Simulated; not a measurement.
# Bands by layer and vacuum level of monolayer ZrBrN, part 2 of 3

Aim: the bands that angle-resolved photoemission would see on monolayer ZrBrN, and the vacuum level.

DFT, PBEsol, plane-wave PAW, default files, scalar-relativistic.

So far, gap on the k-mesh (eV): step 2 (relaxation) 1.68.

**3. Bands by layer**

The main run: bands along the zone's path, the projected DOS and the planar potential.

input.yaml

```yaml
crystal:
  lattice:
    - [3.5958366903, 0.0, 0.0]
    - [-1.7979183452, 3.1140859217, 0.0]
    - [0.0, 0.0, 21.5551785715]
  atoms:
    - { symbol: Br, position: [0.0, 0.0, 0.6510071949] }
    - { symbol: Zr, position: [0.3333333333, 0.6666666667, 0.5601260051] }
    - { symbol: "N", position: [0.6666666667, 0.3333333333, 0.5399575101] }
    - { symbol: "N", position: [0.3333333333, 0.6666666667, 0.4600424899] }
    - { symbol: Zr, position: [0.6666666667, 0.3333333333, 0.4398739949] }
    - { symbol: Br, position: [0.0, 0.0, 0.3489928051] }
kpoints:
  mp_grid: { grid: [12, 12, 1] }
scf:
  occupations: { method: fermi_dirac, width: 0.02 }
  n_extra_bands: 8
hamiltonian:
  xc: pbesol
  pseudopotentials: { kind: paw }
output:
  forces: true
  write_potential: true
  volumetric_format: []
  efg: { contact_densities: true }
  dos:
    projected: true
    de: 0.05
    e_range: [-30, 12]
    method: { smearing: { sigma: 0.12, scheme: gaussian } }
  eigenstates:
    kpoints:
      - [0.33333333, 0.33333333, 0.0]
      - [0.31666667, 0.31666667, 0.0]
      - [0.3, 0.3, 0.0]
      - [0.28333333, 0.28333333, 0.0]
      - [0.26666667, 0.26666667, 0.0]
      - [0.25, 0.25, 0.0]
      # [... 40 more points ...]
      - [0.36666667, 0.26666667, 0.0]
      - [0.35, 0.3, 0.0]
    e_range: [-8.0, 6.0]
    unfold:
      supercell_matrix: [[1, 0, 0], [0, 1, 0], [0, 0, 1]]
      layers:
        axis: 3
        edges: [0.162374, 0.423972, 0.576028, 0.576492, 0.837626]
```

Command:

```sh
$ dft run input.yaml --threads 2 --pin off --max-ram 4096MiB --backend cpu --events-out ev --progress --plain --runs-dir out
```

Numbers of over 12 decimals in the logs are rounded to 6 here.

The program printed:

```text
[...]
Zr: output.efg is read without spin–orbit coupling, which moves field gradients at and beside such atoms by some per cent and up to a factor of two; PAW files take it under magnetization.noncollinear and magnetization.spin_orbit
[...]
Crystal: 6 atoms, lattice volume = 241.369 Å³
Basis set: ecut = 420 eV, 4645 PW (Γ), exchange–correlation on 50×50×300 points (8 copies of the dense FFT grid, shifted against one another)
Bands: 32, of which v1, the nominal top of the filled ones, is band 24 counted from 1 (23 counted from 0)
Symmetry: 12 space group operations
[...]
k-points: 19 of 144
[...]
SCF iter   1: F=—  HF=-14497.643181 eV  |F-HF|=—  |Δ(HF+E_count)|=         —  Δρ=6.67e-3  dr2=1.23e-1  ethr=1.77e-3  ⟨swp⟩=8.9  Hψ=3351  notcnv=0
[...]
SCF iter   7: F=-14497.621992 eV  HF=-14497.621992 eV  |F-HF|=7.40e-8  |Δ(HF+E_count)|=   2.00e-7  Δρ=4.58e-6  dr2=6.87e-8  ethr=2.08e-10  ⟨swp⟩=19.3  Hψ=6087  notcnv=0
SCF 1 converged in 7 iterations: F = -14497.621992 eV  dr2 = 6.87e-8
[...]
NSCF: frozen V_eff on 48 k-points
[...]
SCF converged after 7 iterations
Free energy (F): -14497.621992 eV
[...]
Internal energy: -14497.621992 eV  (E = F + TS)
E sigma→0 (E₀):  -14497.621992 eV
Fermi energy:    1.319381 eV
[...]
--- Forces (eV/Å), atoms counted from 1 ---
  atom   1  Br    -0.00000000    -0.00000000     0.09179119
  atom   2  Zr     0.00000000    -0.00000000     0.03496533
  atom   3  N     -0.00000000     0.00000000     0.01380987
  atom   4  N      0.00000000    -0.00000000    -0.01380987
  atom   5  Zr    -0.00000000     0.00000000    -0.03496533
  atom   6  Br     0.00000000     0.00000000    -0.09179119
  max |Σ_I F_I| component: 2.31e-17 eV/Å
--- PAW observables at the nuclei: V_zz in 10²¹ V/m², potentials from the cell's mean, atoms counted from 1 ---
  atom   1  Br V_zz =    +7.510469   η = 0.0000   by run symmetry: allowed
            electrostatic potential = -4902.126941 V   contact ρ = 292714.300128 e/Å³
  atom   2  Zr V_zz =    +3.981956   η = 0.0000   by run symmetry: allowed
            electrostatic potential = -5914.614665 V   contact ρ = 489717.227473 e/Å³
  atom   3  N  V_zz =    -0.518659   η = 0.0000   by run symmetry: allowed
            electrostatic potential = -508.286610 V   contact ρ = 1405.172832 e/Å³
  atom   4  N  V_zz =    -0.518659   η = 0.0000   by run symmetry: allowed
            electrostatic potential = -508.286610 V   contact ρ = 1405.172832 e/Å³
  atom   5  Zr V_zz =    +3.981956   η = 0.0000   by run symmetry: allowed
            electrostatic potential = -5914.614665 V   contact ρ = 489717.227473 e/Å³
  atom   6  Br V_zz =    +7.510469   η = 0.0000   by run symmetry: allowed
            electrostatic potential = -4902.126941 V   contact ρ = 292714.300128 e/Å³
--- Band table (eV; the first three rows and the last of 19) ---
  k-point 0: bands = [... 20 lower, -0.1586, -0.0335, -0.0335, 0.4523, 3.1618, 3.1618, 3.8078, 4.2591, ... 4 higher]
  k-point 1: bands = [... 20 lower, -0.3992, -0.2805, -0.0919, 0.4839, 3.2292, 3.2852, 3.7896, 4.3201, ... 4 higher]
  k-point 2: bands = [... 20 lower, -1.0549, -0.5477, -0.2672, 0.3143, 3.3789, 3.4776, 3.9928, 4.4702, ... 4 higher]
  k-point 18: bands = [... 20 lower, -1.8120, -1.0637, -1.0637, 0.1040, 2.1319, 3.2365, 4.9695, 4.9695, ... 4 higher]
```

Wall time 13 s (2 threads of Arm Neoverse V2, shared host); peak memory 0.59 GiB.

In the SCF lines HF is the Harris–Foulkes energy and dr2 the Hartree energy of the density residual, in eV; the loop may stop once dr2 is under the threshold and the program's other checks hold. Hψ counts applications of the Hamiltonian.

Numbers from this step:

```
free energy                                    : -14497.6220 eV
Fermi energy                                   : 1.319 eV
gap on the k-mesh                              : 1.648 eV
zero of energy                                 : valence-band maximum
share of occupied states in no projected shell : 0.0041 of the occupied states in the window
ionisation potential, upper face               : 6.210 eV
ionisation potential, lower face               : 6.210 eV
```

A(k,E), total over k along the path and E. Zero: valence-band maximum.

Ten even steps from '_' (0.0 eV⁻¹) to '@' (5.4 eV⁻¹), each cell a mean:
```
--::....--++++==....::======--..__--==::::==****++==--::::--
++++**++----..::++--____..____::++----++****++++****++**++++
======++==--::____::++--::--**==..::--------==----==++++====
______..==******++++==**++**==--==----==++++--==++--________
__..--::..::::----====------==++++++**==----====....--::..__
::..__..::......::::==++++++==::..______________..::..__..::
__::::..____________________________________________::--::__
::..____________________________________________________..::
____________________________________________________________
____________________..::..::::______________________________
::::::____..::::--::::==##==----::--::..____________..::::::
____..::::....::++++%%##++%%@@**++----====++******++++..____
++++++**######==::**::______..++--==++**##%%####++----==++++
==++**++++**++####----......::--****++**++==....--++++==++==
%%==::--::--++++--..__......__..--++++..__..==========++++%%
##@@@@%%==--==----++++++====****------****########%%%%######
----==++##**++++**%%##%%@@%%##########%%%%##++----++****==--
****++****++++++==++++++==++++++====::..____..::::....::==**
____________________________________::::--::::::::::--::____
____________________________________________________________
____________________________________________________________
____________________________________________________________
```
Columns: k along the path (Å⁻¹) from 0 to 2.76; rows upwards: E (eV) from -6.87 to 5.67.

A(k,E), top over k along the path and E. Zero: valence-band maximum.

Values in eV⁻¹, 12 rows by 16 columns, each cell a mean:
```
0.51 0.48 0.51 0.48 0.43 0.35 0.64 0.50 0.33 0.48 0.54 0.65 0.68 0.74 0.58 0.51
0.43 0.42 0.48 0.43 0.37 0.61 0.61 0.67 0.44 0.39 0.40 0.48 0.51 0.47 0.40 0.43
0.12 0.13 0.19 0.29 0.38 0.53 0.48 0.51 0.50 0.37 0.30 0.23 0.19 0.13 0.12 0.12
0.09 0.08 0.03 0.01 0.02 0.03 0.06 0.04 0.02 0.01 0.01 0.01 0.01 0.04 0.09 0.09
0.01 0.01 0.01 0.01 0.01 0.02 0.02 0.02 0.02 0.01 0.01 0.01 0.01 0.01 0.01 0.01
0.04 0.04 0.05 0.19 0.23 0.40 0.83 0.57 0.28 0.21 0.07 0.03 0.02 0.02 0.04 0.04
0.32 0.38 0.57 0.72 0.90 1.41 0.87 1.29 1.25 0.87 0.92 0.71 0.65 0.44 0.37 0.32
0.51 0.71 0.86 0.97 1.00 0.36 0.36 0.35 0.66 0.98 0.65 0.83 0.80 1.02 0.76 0.50
1.61 1.28 1.06 0.70 0.48 0.45 0.47 0.48 0.45 0.54 0.81 0.70 0.68 0.82 1.17 1.58
0.62 0.58 0.40 0.40 0.40 0.42 0.36 0.40 0.45 0.47 0.51 0.56 0.47 0.44 0.55 0.62
0.02 0.02 0.02 0.01 0.01 0.01 0.01 0.01 0.01 0.02 0.06 0.17 0.20 0.21 0.12 0.02
0.01 0.01 0.01 0.00 0.00 0.00 0.00 0.00 0.00 0.00 0.01 0.01 0.01 0.01 0.01 0.01
```
Columns: k along the path (Å⁻¹) from 0 to 2.76; rows upwards: E (eV) from -6.87 to 5.67.

A(k,E), middle over k along the path and E. Zero: valence-band maximum.

Ten even steps from '_' (0.0 eV⁻¹) to '@' (3.7 eV⁻¹), each cell a mean:
```
::..__..::--==--..________________::--::::==++++==--::::..::
======--::::....--::__________..==::::--====----====--======
----------::..____..==::..::==--..::::::::::::::::--==------
________==++++++====--======--------::==**++--==++--________
__..--::..::::::----==--------======++----==++==::..--::..__
::::__..--........::==++==++--::..______________..--..__::::
__::--..____________________________________________::--::__
::..____________________________________________________..::
____________________________________________________________
____________________..........______________________________
------..__..::::::::..........::::::..______________..------
____..::::..____........__......____..::--++**##****++..____
======++++++--..__..__________........::--==--::::::::--====
==++++------::--::....______....::::--==--..______::----====
--::______..----::..____________::----______..::::....::::--
..::====::::::::--++==------++++--..::==++**********++--::..
--------======++##%%%%@@@@@@%%%%##%%**++==--::..::::====----
----==++++++++++====++**++**++====--::________________..::--
____________________________________::::--::::..::::::::____
____________________________________________________________
____________________________________________________________
____________________________________________________________
```
Columns: k along the path (Å⁻¹) from 0 to 2.76; rows upwards: E (eV) from -6.87 to 5.67.

Peaks of A(k,E) at the labelled points: for each region the eleven nearest the zero at most, each over 6 % of that point's highest, and the highest may be left out; weight and spread sum the levels within three half widths or 0.3 eV, so near peaks share levels. Peaks of the spectral function, the first 40 of 99 rows:

```tsv
point	weight on	E (eV)	A (1/eV)	weight near the peak	rms spread of levels (eV)
K	total	-4.28	12.85	2	0
K	total	-3.74	6.686	1	0
K	total	-3.3	12.76	2	0
K	total	-2.78	11.31	2	0.019
K	total	-2.3	12.61	2	0
K	total	-1.54	12.79	2	0
K	total	-0.38	6.366	1	0
K	total	1.66	6.262	1	0
K	total	2.76	6.385	1	0
K	total	4.5	12.37	2	0
K	total	5.06	7.081	2	0.068
K	top	-4.28	3.871	0.604	0
K	top	-3.74	0.372	0.039	0
K	top	-3.3	5.735	0.908	0
K	top	-2.78	4.829	0.863	0.019
K	top	-2.3	1.79	0.275	0
K	top	-1.54	2.72	0.425	0
K	top	1.66	0.591	0.094	0
K	top	2.76	0.811	0.127	0
K	top	4.5	3.117	0.505	0
K	top	5.06	1.633	0.485	0.068
K	top	5.2	1.834	0.485	0.068
K	middle	-4.28	5.079	0.788	0
K	middle	-3.74	5.925	0.919	0
K	middle	-3.3	1.28	0.183	0
K	middle	-2.78	1.627	0.27	0.019
K	middle	-2.3	9.013	1.447	0
K	middle	-1.54	7.322	1.145	0
K	middle	-0.38	5.874	0.926	0
K	middle	1.66	5.056	0.808	0
K	middle	2.76	4.729	0.741	0
K	middle	4.5	6.081	0.982	0
K	middle	5.06	3.785	1.02	0.068
Γ	total	-4.06	16.09	3	0.025
Γ	total	-3.5	14.04	3	0.051
Γ	total	-3.4	8.895	3	0.051
Γ	total	-2.34	6.339	1	0
Γ	total	-0.64	14.48	4	0.063
Γ	total	-0.52	14.51	4	0.063
Γ	total	-0.02	6.472	1	0
```

The DOS has structure finer than the step of the table below, so its rows give means over 1 eV, whole bins alone (the curve runs from -28.4 to 5.21 eV). Peaks (eV: height): total -26.5: 14.3, -26.1: 26.2, -14.1: 8.67, -3.8: 9.12; Br 4p -3.8: 3.19, -3.0: 3.26, -1.9: 5.01, 4.9: 0.685; N 2p -3.8: 3.27, -1.9: 2.17, -1.4: 2.31, -0.7: 2.58; Zr 4d -3.8: 2.20, 2.9: 3.67, 3.9: 4.26, 5.0: 3.93; N 2s -12.4: 5.07.

* holds the states left over by the projection beside any projected weight of its own. DOS against E, zero at the valence-band maximum; means over each step; 7 of 9 lines; values in states/eV/cell:

```tsv
E (eV)	total	Br 4p	N 2p	Zr 4d	N 2s	Zr 5s	Zr 5p*
-27	1.74	0.00683	0.0206	0.0114	0.0637	0.0127	0
-26	10.3	0.0268	0.204	0.0319	0.0672	0.0289	0
-25	0	0	0	0	0	0	0
-24	0	0	0	0	0	0	0
-23	0	0	0	0	0	0	0
-22	0	0	0	0	0	0	0
-21	0	0	0	0	0	0	0
-20	0	0	0	0	0	0	0
-19	0	0	0	0	0	0	0
-18	0	0	0	0	0	0	0
-17	0	0	0	0	0	0	0
-16	0	0	0	0	0	0	0
-15	0.531	0.00243	0.00194	0.00612	0.0171	0.105	0.00327
-14	3.47	0.0159	0.00774	0.183	0.0183	0.175	0.0166
-13	2.06	0.00383	0.00962	0.280	1.34	0.212	0.0896
-12	1.94	0.00295	0.00348	0.393	1.39	0.0439	0.0937
-11	0	0	0	0	0	0	0
-10	0	0	0	0	0	0	0
-9	0	0	0	0	0	0	0
-8	0	0	0	0	0	0	0
-7	0	0	0	0	0	0	0
-6	0	6.4e-6	9.2e-6	7.4e-6	0	2.7e-6	0
-5	1.38	0.313	0.539	0.378	0.00228	0.116	0.0139
-4	5.85	1.94	2.07	1.51	0.0244	0.139	0.121
-3	5.26	2.32	1.51	1.14	0.0422	0.119	0.0780
-2	5.87	3.45	1.50	0.753	0.0186	0.0479	0.0880
-1	4.86	2.27	1.94	0.516	0.00589	0.0278	0.0847
0	0.780	0.246	0.447	0.0650	5.5e-4	0.00410	0.0151
1	0.00211	1.8e-4	2.1e-4	0.00169	0	0	2.5e-5
2	0.508	0.0198	0.0645	0.409	6.4e-4	0.00329	0.0108
3	3.02	0.136	0.244	2.47	0.0245	0.0430	0.0970
4	4.42	0.332	0.360	3.37	0.0539	0.0536	0.225
```

Simulated valence spectra by photon energy, shown to 13 eV, since a deeper line would dwarf them at some energies; the 100 % can be that line's tail at the edge; this run's widths, added to any smearing of the DOS itself: Gaussian 0.1 eV, Lorentzian 0.05 eV. The intensity by binding energy, zero at the valence-band maximum; values in % of the maximum within 13 eV:

```tsv
binding energy (eV)	100 eV	600 eV	1486.7 eV	5950 eV
-1.0	0.204	0.250	0.255	0.256
-0.5	0.398	0.438	0.444	0.443
0.0	7.40	5.52	5.43	5.44
0.5	31.1	23.5	22.9	22.2
1.0	32.7	43.2	45.1	44.7
1.5	44.0	65.5	70.0	71.0
2.0	46.1	76.7	80.6	80.5
2.5	18.5	36.7	38.6	38.9
3.0	46.3	75.6	73.8	70.7
3.5	55.2	79.3	73.8	67.1
4.0	49.6	71.6	65.0	57.4
4.5	26.6	32.2	28.2	26.3
5.0	10.3	13.0	11.2	9.98
5.5	0.539	0.724	0.658	0.617
6.0	0.238	0.331	0.312	0.308
6.5	0.159	0.225	0.216	0.223
7.0	0.122	0.174	0.170	0.183
7.5	0.102	0.146	0.144	0.162
8.0	0.0917	0.131	0.130	0.153
8.5	0.0883	0.125	0.124	0.152
9.0	0.0913	0.126	0.126	0.160
9.5	0.102	0.137	0.135	0.176
10.0	0.124	0.161	0.155	0.205
10.5	0.170	0.210	0.196	0.256
11.0	0.274	0.320	0.283	0.352
11.5	0.594	0.650	0.531	0.585
12.0	4.87	4.96	3.55	2.71
12.5	92.2	91.9	65.1	48.3
```

Maxima picked by a test of local sharpness, so broad peaks and shoulders can be missing; peaks within 0.45 eV of a curve's cut are left out. Valence peaks, by row:

```tsv
photon energy (eV)	binding energy (eV)	height (% of the maximum within 13 eV)	main shell	its share (%)
100	26.46	83.06	Zr 4p	86.49
100	26.06	145.2	Zr 4p	94.84
100	14.06	63.3	Br 4s	95.94
100	12.41	100	N 2s	95.35
100	4.515	27.43	N 2p	74.7
100	3.715	66.37	N 2p	71.19
100	3.065	49.25	N 2p	64.62
100	1.865	53.3	N 2p	57.72
100	1.365	48.15	N 2p	70.23
100	0.6646	43.83	N 2p	80.96
600	26.46	395.3	Zr 4p	97.71
600	26.06	743.5	Zr 4p	99.59
600	14.06	130.2	Br 4s	92.33
600	12.41	100	N 2s	75.24
600	4.515	33.19	Zr 4d	49.27
600	3.765	89.99	Br 4p	49.47
600	3.465	79.96	Br 4p	52.02
600	3.015	77.29	Br 4p	56.84
600	1.865	94.35	Br 4p	74.08
600	0.7646	40.92	Br 4p	71.12
1487	26.46	547.7	Zr 4p	98.75
1487	26.06	1039	Zr 4p	99.77
1487	14.06	183.3	Br 4s	96.07
1487	12.41	69.97	N 2s	75
1487	4.515	28.99	Br 4p	51.3
1487	3.765	82.6	Br 4p	65.71
1487	3.415	75.33	Br 4p	68.41
1487	3.015	75.07	Br 4p	71.33
1487	1.865	100	Br 4p	85.21
5950	26.46	742.6	Zr 4p	99.17
5950	26.06	1414	Zr 4p	99.82
5950	14.06	428.8	Br 4s	98.78
5950	12.46	49.11	N 2s	72.85
5950	4.515	27.1	Br 4p	60.06
5950	3.765	73.74	Br 4p	80.56
5950	3.415	69.87	Br 4p	80.72
5950	3.015	71.56	Br 4p	81.9
5950	1.865	100	Br 4p	93.26
```

From the valence-band maximum. Table of planar mean, electrostatic potential by z:

z (Å), planar mean, electrostatic potential (eV) and a bar from the least value:
```
      0.0        6.2 ##############################
      0.5        6.2 ##############################
      1.0        6.2 ##############################
      1.5        6.2 ##############################
      2.0        6.2 ##############################
      2.5        6.2 ##############################
      3.0        6.2 ##############################
      3.5        6.2 ##############################
      4.0        6.2 ##############################
      4.5        6.2 ##############################
      5.0        6.2 ##############################
      5.5        6.1 ##############################
      6.0        5.8 ##############################
      6.5        4.4 ############################
      7.0       -3.0 ##################
      7.5       -9.4 ##########
      8.0       -5.5 ###############
      8.5       -1.0 #####################
      9.0       -8.1 ###########
      9.5      -16.3 #
     10.0      -13.3 ####
     10.5       -1.1 ####################
     11.0       -0.4 #####################
     11.5      -12.1 ######
     12.0      -16.7 
     12.5       -9.2 ##########
     13.0       -1.4 ####################
     13.5       -4.6 ################
     14.0       -9.4 ##########
     14.5       -4.2 ################
     15.0        4.0 ###########################
     15.5        5.8 #############################
     16.0        6.1 ##############################
     16.5        6.2 ##############################
     17.0        6.2 ##############################
     17.5        6.2 ##############################
     18.0        6.2 ##############################
     18.5        6.2 ##############################
     19.0        6.2 ##############################
     19.5        6.2 ##############################
     20.0        6.2 ##############################
     20.5        6.2 ##############################
     21.0        6.2 ##############################
```

(Part 2 of 3 ends here.)

[Logs are printed without paths, hosts, clocks, repeated set-up lines and the standing remarks that a program may print on its own settings, such as how far it seeks lower states.]

[Hosts, paths, dates, database ids (printed as entryN), source tags and the programs' standing remarks are cut or masked in the printed files.]

[Maps of the electrostatic potential energy from the program leave out the sawtooth potential of an applied field or a dipole correction, so their vacuum need not be flat; work functions include it.]
